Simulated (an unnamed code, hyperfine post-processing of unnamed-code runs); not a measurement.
# Fermi-contact shifts in Li2VO2F, part 2 of 2

Aim: the shifts that the unpaired electrons of V give to the NMR lines of 7Li, 19F and 17O in Li2VO2F at 298 K.

DFT, PBEsol+U, plane-wave PAW, default files, collinear spin, scalar-relativistic.

So far. Step 2 (The ferromagnetic state): Spin density in the ac plane at fractional y = 0.333, with atoms of V and F and O and Li within 0.2 Å of it.

In doubt: where a d or f shell is part filled, a hybrid can land on a higher state (unnamed code), so the values of those runs are not to be relied on.

**3. One ion reversed at a time**

Above the ordering point the moments are not free: their couplings set the Weiss constant, which scales every shift. Reversing one ion measures these couplings, and shows at once how much of each shift that ion sends.

Input file input.yaml:

```yaml
crystal:
  lattice:
    - [2.9760608783, 0.0, 0.0]
    - [-1.4880304391, 2.5773443238, 0.0]
    - [0.0, 0.0, 14.518003]
  atoms:
    - { symbol: V, position: [0.3333333333, 0.6666666667, 0.1688172071], spin: -1.6 }
    - { symbol: V, position: [0.6666666667, 0.3333333333, 0.8311827929], spin: 1.6 }
    - { symbol: F, position: [0.3333333333, 0.6666666667, 0.4189179779] }
    - { symbol: F, position: [0.6666666667, 0.3333333333, 0.5810820221] }
    - { symbol: O, position: [0.3333333333, 0.6666666667, 0.9072689932] }
    - { symbol: O, position: [0.0, 0.0, 0.7550578059] }
    - { symbol: O, position: [0.0, 0.0, 0.2449421941] }
    - { symbol: O, position: [0.6666666667, 0.3333333333, 0.0927310068] }
    - { symbol: Li, position: [0.3333333333, 0.6666666667, 0.6619624845] }
    - { symbol: Li, position: [0.0, 0.0, 0.5] }
    - { symbol: Li, position: [0.0, 0.0, 0.0] }
    - { symbol: Li, position: [0.6666666667, 0.3333333333, 0.3380375155] }
magnetization:
  spin_polarized: true
kpoints:
  mp_grid: { grid: [8, 8, 2] }
scf:
  lower_state_search: "off"
  occupations: { method: fermi_dirac, width: 0.02 }
hamiltonian:
  xc: pbesol
  hubbard: [{ species: V, l: d, u_eff: 3.25 }]
output:
  efg:
    contact_densities: true
    quadrupole_moments_barn: { V: -0.052, O: -0.02558, Li: -0.0401 }
  forces: false
```

On the command line:

```sh
$ dft run input.yaml --threads 4 --pin off --max-ram 8192MiB --backend cpu --events-out ev --progress --plain --runs-dir out
```

The log of the run:

```text
[a pick of lines, long numbers rounded; other set-up, energy and force rows are left out]
[...]
atom   1  V  V_zz =    +9.502665   η = 0.0000   by run symmetry: allowed   C_q = -11.9482 MHz
[...]
atom   2  V  V_zz =    +9.502562   η = 0.0000   by run symmetry: allowed   C_q = -11.9481 MHz
[...]
atom   3  F  V_zz =    -0.447456   η = 0.0000   by run symmetry: allowed
[...]
atom   4  F  V_zz =    -0.447460   η = 0.0000   by run symmetry: allowed
[...]
atom   5  O  V_zz =    +0.267797   η = 0.0000   by run symmetry: allowed   C_q = -0.1656 MHz
[...]
atom   6  O  V_zz =    +0.220669   η = 0.0000   by run symmetry: allowed   C_q = -0.1365 MHz
[...]
atom   7  O  V_zz =    +0.220670   η = 0.0000   by run symmetry: allowed   C_q = -0.1365 MHz
[...]
atom   8  O  V_zz =    +0.267733   η = 0.0000   by run symmetry: allowed   C_q = -0.1656 MHz
[...]
atom   9  Li V_zz =    +0.017936   η = 0.0000   by run symmetry: allowed   C_q = -0.0174 MHz
[...]
atom  10  Li V_zz =    +0.024231   η = 0.0000   by run symmetry: allowed   C_q = -0.0235 MHz
[...]
atom  11  Li V_zz =    +0.012389   η = 0.0000   by run symmetry: allowed   C_q = -0.0120 MHz
[...]
atom  12  Li V_zz =    +0.017931   η = 0.0000   by run symmetry: allowed   C_q = -0.0174 MHz
[...]
Occupation matrices written to <dir>
```

The job ended after 39 s (4 threads of Arm Neoverse N1, shared host; peak memory 0.57 GiB).

The parallel state has -10436.3604 eV at zero smearing. Each flip reverses one ion with all its periodic images. It gives an energy and, by half the change of the contact field, the share of that set of ions in each shift at 298 K (ppm; atoms of one site can get unlike shares):

```csv
atom reversed,energy (eV),change (meV),Li(1),Li(2),Li(3),F,O(1),O(2)
V1,-10436.3611,-0.7,-53 / 0.1,1.0,-40,-1.2 / 13,-1810 / -4.7,-1840 / 2.7
```

In mean-field theory Θ = ΔE (S + 1) / (6 S k_B): Θ = -3 K. Couplings between an ion and its own images are missing, and in this cell images lie no farther than 1.2 times the shortest distance between magnetic ions, so couplings that may matter are lost and this Θ is not relied on. Θ = 0 is used for the shifts.

**4. Other levels of theory**

Spin transfer to the ligands hangs on how far the functional delocalises the open shell, so other levels show how much the fields depend on it.

Contact fields (T) with all moments parallel; times on 4 threads of Arm Neoverse N1, shared host. B3LYP ran on a 5×5×1 mesh, against 8×8×2 for the first row.

```csv
level,moment (μB),time,Li(1),Li(2),Li(3),F,O(1),O(2)
PBEsol +U V 3.25 eV,4.00,34 s,-0.0174,6.3e-4,-0.0268,0.00409,-0.605,-0.613
PBEsol +U V 4 eV,4.00,31 s,-0.0170,5.9e-4,-0.0265,0.00230,-0.686,-0.690
B3LYP (in doubt),4.00,61 s,-0.0198,2.7e-4,-0.0352,0.00158,0.299,0.292
```

**5. Scaling to the paramagnet**

The shift is δ = B · g μB (S + 1) / (3 k_B (T − Θ)) with g = 2; at 298 K and Θ = 0 K one tesla gives 3005 ppm. The anisotropy is a sum over point dipoles on the V ions, scaled alike; on atoms bound to V, spin in their own p shell adds an anisotropy that this leaves out.

```csv
site,nucleus,δ_iso (ppm),reduced anisotropy (ppm),asymmetry
Li(1),7Li,-52,758,0.00
Li(2),7Li,1.9,838,0.00
Li(3),7Li,-80,675,0.00
F,19F,12,848,0.00
O(1),17O,-1820,-708,0.00
O(2),17O,-1840,-712,0.00
```

The reduced anisotropy is δ_zz − δ_iso, with zz the principal value farthest from δ_iso. The Weiss constant adds its own doubt: exchange couplings from semilocal functionals with a U can miss even their sign, and a Θ lower by 100 K would lower every shift by 25 %.

7Li MAS at 2.35 T (38.9 MHz), 30 kHz, 298 K; contact and dipolar shift alone, no orbital or quadrupolar part; lines under 1.5 % of the strongest are left out. NMR lines, with heights relative to the strongest:

```csv
position (ppm),label,intensity
-851.9,Li(3) -1,3.1
-823.9,Li(1) -1,7.7
-769.5,Li(2) -1,4.7
-80.4,Li(3) centre,52
-52.4,Li(1) centre,100
1.9,Li(2) centre,48
691.0,Li(3) +1,2.4
719.0,Li(1) +1,5.8
773.3,Li(2) +1,3.4
```

19F MAS at 2.35 T (94.2 MHz), 30 kHz, 298 K; contact and dipolar shift alone, no orbital or quadrupolar part; lines under 1.5 % of the strongest are left out. NMR lines, with heights relative to the strongest:

```csv
position (ppm),label,intensity
-943.3,F -3,1.6
-624.8,F -2,12
-306.2,F -1,89
12.3,F centre,100
330.8,F +1,37
649.4,F +2,30
967.9,F +3,5.8
```

**6. What came out**

* spin of V: 1.00
* Weiss constant, mean field (rough, not used): -3 K
* 7Li contact shift at 298 K, Θ = 0 K: -52, 1.9, -80 ppm
* 19F contact shift at 298 K, Θ = 0 K: 12 ppm
* 17O contact shift at 298 K, Θ = 0 K: -1820, -1840 ppm

**Reading.** At 298 K the V moments shift 7Li on Li(1) by -52 ppm, 7Li on Li(2) by 1.9 ppm, 7Li on Li(3) by -80 ppm, 19F on F by 12 ppm, 17O on O(1) by -1820 ppm and 17O on O(2) by -1840 ppm, scaled with a pure Curie law. No measured Weiss constant is at hand, and the one from single flips is too rough to scale with, so the shifts are given for a pure Curie law; each 30 K of Θ would move them by about 10 %. Over the levels shown that keep the moment and carry no mark, the field at Li(1) runs from -0.0174 T (PBEsol +U V 3.25 eV) to -0.0170 T (PBEsol +U V 4 eV). 2 further runs of this session (trial settings, or flips that did not finish) are not shown. The shift of Li(1) and Li(3) is negative: the spin density at the nucleus is opposite to the V moments, the mark of spin polarisation outweighing delocalisation. All this holds only well above the ordering temperature and the strongest exchange, neither of which is computed. The orbital (chemical) shift and the pseudocontact shift from g anisotropy are not included. The moment is taken as spin only; V in this state can carry an orbital part, which tends to lower the real effective moment. For anions bound to the magnetic ion the point-dipole anisotropy lacks the spin in their own p orbitals, and their lines are broad and relax fast. The dipole sum is for a spherical crystallite; bulk susceptibility, which broadens real lines, and quadrupolar couplings are left out.

[Logs are printed without paths, hosts, clocks, repeated set-up lines and the standing remarks that a program may print on its own settings, such as how far it seeks lower states.]

[Hosts, paths, dates, database ids (printed as entryN), source tags and the programs' standing remarks are cut or masked in the printed files.]
